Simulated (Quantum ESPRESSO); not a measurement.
# MnAu4: which magnetic order is lowest

Does MnAu4 prefer parallel or opposed moments, or none?

Calculated with Quantum ESPRESSO 7.5; PBEsol; plane waves with GBRV 1.5 PBEsol potentials, no spin-orbit coupling.

## Step 1: Starting point

The structure is tetragonal, space group I4/m (No. 87). The conventional cell has a = 6.531 Å, b = 6.531 Å, c = 4.002 Å, α = 90.00°, β = 90.00°, γ = 90.00°. Mn has 12 Au at 2.86 to 2.93 Å nearest. Nearest to Au lie 9 Au at 2.85 to 2.98 Å and 3 Mn at 2.86 to 2.93 Å. Farther neighbours are not listed.

The cell comes from Materials Project 2023-11-01, a database of computed structures, and need not be the stable phase.

## Step 2: Start 1: ferro +

The signs are those of the starting moments on the seeded atoms, the atoms that are given a moment.

pw.in

```
&CONTROL
  calculation = 'scf'
  prefix = 'pwscf'
  outdir = './tmp'
  pseudo_dir = './pseudo'
  disk_io = 'nowf'
/
&SYSTEM
  ibrav = 0
  celldm(1) = 8
  nat = 5
  ntyp = 2
  ecutwfc = 40
  ecutrho = 280
  nbnd = 41
  occupations = 'smearing'
  smearing = 'fd'
  degauss = 0.00734986
  nspin = 2
  starting_magnetization(1) = 0.2333
  starting_magnetization(2) = 0
/
&ELECTRONS
  conv_thr = 1d-08
  electron_maxstep = 150
  mixing_beta = 0.3
/
ATOMIC_SPECIES
Mn     54.9380 mn_pbesol_v1.5.uspp.F.UPF
Au    196.9666 au_pbesol_v1.uspp.F.UPF
CELL_PARAMETERS alat
  -0.7713098232084    0.7713098232084    0.4726816080395
   0.7713098232084   -0.7713098232084    0.4726816080395
   0.7713098232084    0.7713098232084   -0.4726816080395
ATOMIC_POSITIONS crystal
Mn      0.0000000000    0.0000000000    0.0000000000
Au      0.6015449600    0.7953882600    0.3969332300
Au      0.7953882600    0.3984550400    0.1938433000
Au      0.2046117400    0.6015449600    0.8061567000
Au      0.3984550400    0.2046117400    0.6030667700
K_POINTS automatic
8 8 8 0 0 0
```

On the command line:

```sh
> OMP_NUM_THREADS=1 mpirun -n 4 pw.x -nk 4 -in pw.in > pw.out
```

Log:

```text
Program PWSCF v.7.5 starts

     Message from routine setup:
     using ibrav=0 with symmetry is DISCOURAGED, use correct ibrav instead

     K-points division:     npool     =       4
     Subspace diagonalization in iterative solution of the eigenvalue problem:

     G-vector sticks info
     --------------------
     sticks:   dense  smooth     PW     G-vecs:    dense   smooth      PW
     Sum        1479     841    289                45561    19659    4013

     Using Slab Decomposition

     bravais-lattice index     =            0
     lattice parameter (alat)  =       8.0000  a.u.
     unit-cell volume          =     575.9123 (a.u.)^3
     number of atoms/cell      =            5
     number of atomic types    =            2
     number of electrons       =        59.00
     number of Kohn-Sham states=           41
     kinetic-energy cutoff     =      40.0000  Ry
     charge density cutoff     =     280.0000  Ry
     scf convergence threshold =      1.0E-08
     mixing beta               =       0.3000
     number of iterations used =            8  plain     mixing
     Exchange-correlation= SLA  PW   PSX  PSC
                           (   1   4  10   8   0   0   0)

     celldm(1)=   8.000000  celldm(2)=   0.000000  celldm(3)=   0.000000
     celldm(4)=   0.000000  celldm(5)=   0.000000  celldm(6)=   0.000000

     crystal axes: (cart. coord. in units of alat)
               a(1) = (  -0.771310   0.771310   0.472682 )
               a(2) = (   0.771310  -0.771310   0.472682 )
               a(3) = (   0.771310   0.771310  -0.472682 )

     reciprocal axes: (cart. coord. in units 2 pi/alat)
               b(1) = (  0.000000  0.648248  1.057794 )
               b(2) = (  0.648248  0.000000  1.057794 )
               b(3) = (  0.648248  0.648248  0.000000 )

     PseudoPot. # 1 for Mn read from file:
     mn_pbesol_v1.5.uspp.F.UPF
     Pseudo is Ultrasoft + core correction, Zval = 15.0
     Generated by new atomic code, or converted to UPF format
     Using radial grid of  859 points,  6 beta functions with:
                l(1) =   0
                l(2) =   0
                l(3) =   1
                l(4) =   1
                l(5) =   2
                l(6) =   2
     Q(r) pseudized with  8 coefficients,  rinner =    0.950   0.950   0.950
                                                       0.950   0.950

     PseudoPot. # 2 for Au read from file:
     au_pbesol_v1.uspp.F.UPF
     Pseudo is Ultrasoft + core correction, Zval = 11.0
     Generated by new atomic code, or converted to UPF format
     Using radial grid of  985 points,  7 beta functions with:
                l(1) =   0
                l(2) =   0
                l(3) =   1
                l(4) =   1
                l(5) =   2
                l(6) =   2
                l(7) =   3
     Q(r) pseudized with  6 coefficients,  rinner =    1.900   1.900   1.900
                                                       1.900   1.900   1.900
                                                       1.900

     atomic species   valence    mass     pseudopotential
     Mn               15.00    54.93800     Mn( 1.00)
     Au               11.00   196.96660     Au( 1.00)

     Starting magnetic structure
     atomic species   magnetization
     Mn              0.233
     Au              0.000

      8 Sym. Ops., with inversion, found

   Cartesian axes

     site n.     atom                  positions (alat units)
         1        Mn     tau(   1) = (   0.0000000   0.0000000   0.0000000  )
         2        Au     tau(   2) = (   0.4556717   0.1566453   0.4726816  )
         3        Au     tau(   3) = (  -0.1566453   0.4556717   0.4726816  )
         4        Au     tau(   4) = (   0.9279551   0.3156381   0.0000000  )
         5        Au     tau(   5) = (   0.3156381   0.6146646   0.0000000  )

     number of k points=    78  Fermi-Dirac smearing, width (Ry)=  0.0073
                       cart. coord. in units 2pi/alat
        k(    1) = (   0.0000000   0.0000000   0.0000000), wk =   0.0019531
        k(    2) = (   0.0810310   0.0810310   0.0000000), wk =   0.0078125
        k(    3) = (   0.1620620   0.1620620   0.0000000), wk =   0.0078125
        k(    4) = (   0.2430930   0.2430930   0.0000000), wk =   0.0078125
        k(    5) = (  -0.3241240  -0.3241240   0.0000000), wk =   0.0039062
        [... 73 further k-points ...]

     Dense  grid:    45561 G-vectors     FFT dimensions: (  54,  54,  54)

     Smooth grid:    19659 G-vectors     FFT dimensions: (  40,  40,  40)

     Check: negative core charge=   -0.000009
     Generating pointlists ...
     new r_m :   0.2784 (alat units)  2.2274 (a.u.) for type    1
     new r_m :   0.2776 (alat units)  2.2206 (a.u.) for type    2

     Initial potential from superposition of free atoms

     starting charge      58.4995, renormalised to      59.0000
     Starting wfcs are   49 randomized atomic wfcs

     Self-consistent Calculation

     iteration #  1     ecut=    40.00 Ry     beta= 0.30
     Davidson diagonalization with overlap
     ethr =  1.00E-02,  avg # of iterations =  3.3

     total energy              =    -669.36761198 Ry
     estimated scf accuracy    <       2.22665972 Ry

     total magnetization       =     3.28 Bohr mag/cell
     absolute magnetization    =     3.43 Bohr mag/cell

     iteration #  2     ecut=    40.00 Ry     beta= 0.30
     Davidson diagonalization with overlap
     ethr =  3.77E-03,  avg # of iterations =  2.1

     total energy              =    -669.27021392 Ry
     estimated scf accuracy    <       8.94305067 Ry

     total magnetization       =     1.62 Bohr mag/cell
     absolute magnetization    =     1.65 Bohr mag/cell

     iteration #  3     ecut=    40.00 Ry     beta= 0.30
     Davidson diagonalization with overlap
     ethr =  3.77E-03,  avg # of iterations =  2.0

     total energy              =    -670.08166387 Ry
     estimated scf accuracy    <       0.04160635 Ry

     total magnetization       =     3.88 Bohr mag/cell
     absolute magnetization    =     4.09 Bohr mag/cell

     [... further iterations left out ...]

     iteration # 13     ecut=    40.00 Ry     beta= 0.30
     Davidson diagonalization with overlap
     ethr =  9.57E-11,  avg # of iterations =  4.8

     negative rho (up, down):  0.000E+00 2.257E-04

     total energy              =    -670.09977968 Ry
     estimated scf accuracy    <       0.00000010 Ry

     total magnetization       =     4.16 Bohr mag/cell
     absolute magnetization    =     4.49 Bohr mag/cell

     iteration # 14     ecut=    40.00 Ry     beta= 0.30
     Davidson diagonalization with overlap
     ethr =  9.57E-11,  avg # of iterations =  2.0

     negative rho (up, down):  0.000E+00 2.253E-04

     total energy              =    -670.09977969 Ry
     estimated scf accuracy    <       0.00000004 Ry

     total magnetization       =     4.16 Bohr mag/cell
     absolute magnetization    =     4.49 Bohr mag/cell

     iteration # 15     ecut=    40.00 Ry     beta= 0.30
     Davidson diagonalization with overlap
     ethr =  7.51E-11,  avg # of iterations =  2.1

     negative rho (up, down):  0.000E+00 2.254E-04

     total energy              =    -670.09977971 Ry
     estimated scf accuracy    <       0.00000002 Ry

     total magnetization       =     4.16 Bohr mag/cell
     absolute magnetization    =     4.49 Bohr mag/cell

     iteration # 16     ecut=    40.00 Ry     beta= 0.30
     Davidson diagonalization with overlap
     ethr =  3.09E-11,  avg # of iterations =  1.5

     negative rho (up, down):  0.000E+00 2.254E-04

     Magnetic moment per site  (integrated on atomic sphere of radius R)
     atom   1 (R=0.278)  charge= 13.6689  magn=  4.0205
     atom   2 (R=0.278)  charge=  9.2722  magn=  0.0254
     atom   3 (R=0.278)  charge=  9.2722  magn=  0.0254
     atom   4 (R=0.278)  charge=  9.2722  magn=  0.0254
     atom   5 (R=0.278)  charge=  9.2722  magn=  0.0254

     End of self-consistent calculation

     Number of k-points >= 100: set verbosity='high' to print the bands.

     the Fermi energy is    14.8023 ev

!    total energy              =    -670.09977971 Ry
     estimated scf accuracy    <          6.2E-10 Ry
     smearing contrib. (-TS)   =      -0.00379295 Ry
     internal energy E=F+TS    =    -670.09598675 Ry

     The total energy is F=E-TS. E is the sum of the following terms:
     one-electron contribution =     -79.61532799 Ry
     hartree contribution      =     100.07188809 Ry
     xc contribution           =    -274.19576967 Ry
     ewald contribution        =    -416.35677718 Ry

     total magnetization       =     4.16 Bohr mag/cell
     absolute magnetization    =     4.49 Bohr mag/cell

     convergence has been achieved in  16 iterations

=------------------------------------------------------------------------------=
   JOB DONE.
=------------------------------------------------------------------------------=
```

The job ended after 2.4 min (4 MPI ranks of Arm Neoverse V1, shared host; peak memory 0.91 GiB).

Spin moment in the atom's sphere by atom:

| atom | spin moment in the atom's sphere (μB) |
| --- | --- |
| Mn1 | 4.02 |
| Au2 | 0.03 |
| Au3 | 0.03 |
| Au4 | 0.03 |
| Au5 | 0.03 |

This step gave:

| Quantity | Value |
| --- | --- |
| smearing term TS | 0.05161 eV |
| magnetization | 4.16 μB |
| absolute magnetization | 4.489 μB |
| final state | ferromagnetic |

Spin density in the ab plane of the conventional cell at fractional z = 0.000, with atoms of Mn and Au within 0.2 Å of it.

Ten even steps from '0' (0.0 e/Å³) to '9' (5.7 e/Å³), each cell a mean:
```
830000000000000016
100000000000000001
000000000000000000
000000000000000000
000000000000000000
000000000000000000
000000000000000000
000000000000000000
000000000000000000
000000000000000000
000000000000000000
000000000000000000
000000000000000000
000000000000000000
000000000000000000
000000000000000000
410000000000000003
940000000000000018
```
Columns run along a (6.5 Å), rows up along b (6.5 Å), edges of the conventional cell, whose origin can differ from the input's. Atoms in or near the plane, at fractional coordinates: Mn at (0.00, 0.00), Au at (0.80, 0.40), Au at (0.40, 0.20), Au at (0.60, 0.80), Au at (0.20, 0.60).

Valence density in the ab plane of the conventional cell at fractional z = 0.000, with atoms of Mn and Au within 0.2 Å of it. It is the smooth field of the valence electrons, not physical close to the nuclei.

Ten steps, logarithmic in the rise over the least value, from '0' (0 e/Å³) to '9' (16 e/Å³), each cell a mean:
```
983000001222210269
641000002455421136
211000013566531012
011111013677641000
013443113566531000
135665312355421000
146765311122211000
146765310011122210
135654210001345431
112332100002466642
101111111012567652
000012333212466652
000024565321355531
000125676421123210
100135676420001111
421124565410000023
862112443210000148
984101111110000269
```
Columns run along a (6.5 Å), rows up along b (6.5 Å), edges of the conventional cell, whose origin can differ from the input's. Atoms in or near the plane, at fractional coordinates: Mn at (0.00, 0.00), Au at (0.80, 0.40), Au at (0.40, 0.20), Au at (0.60, 0.80), Au at (0.20, 0.60).

(Continued in part 2 of 2.)

[Logs and program files are shortened in this print: banners, set-up blocks, solver, clock and traceback lines can be left out without a mark of their own.]

[Logs are printed without paths, hosts, clocks, repeated set-up lines and the standing remarks that a program may print on its own settings, such as how far it seeks lower states.]

[Hosts, paths, dates, database ids (printed as entryN), source tags and the programs' standing remarks are cut or masked in the printed files.]

[Where a cell is said to come from a database of computed structures, the database is the Materials Project.]
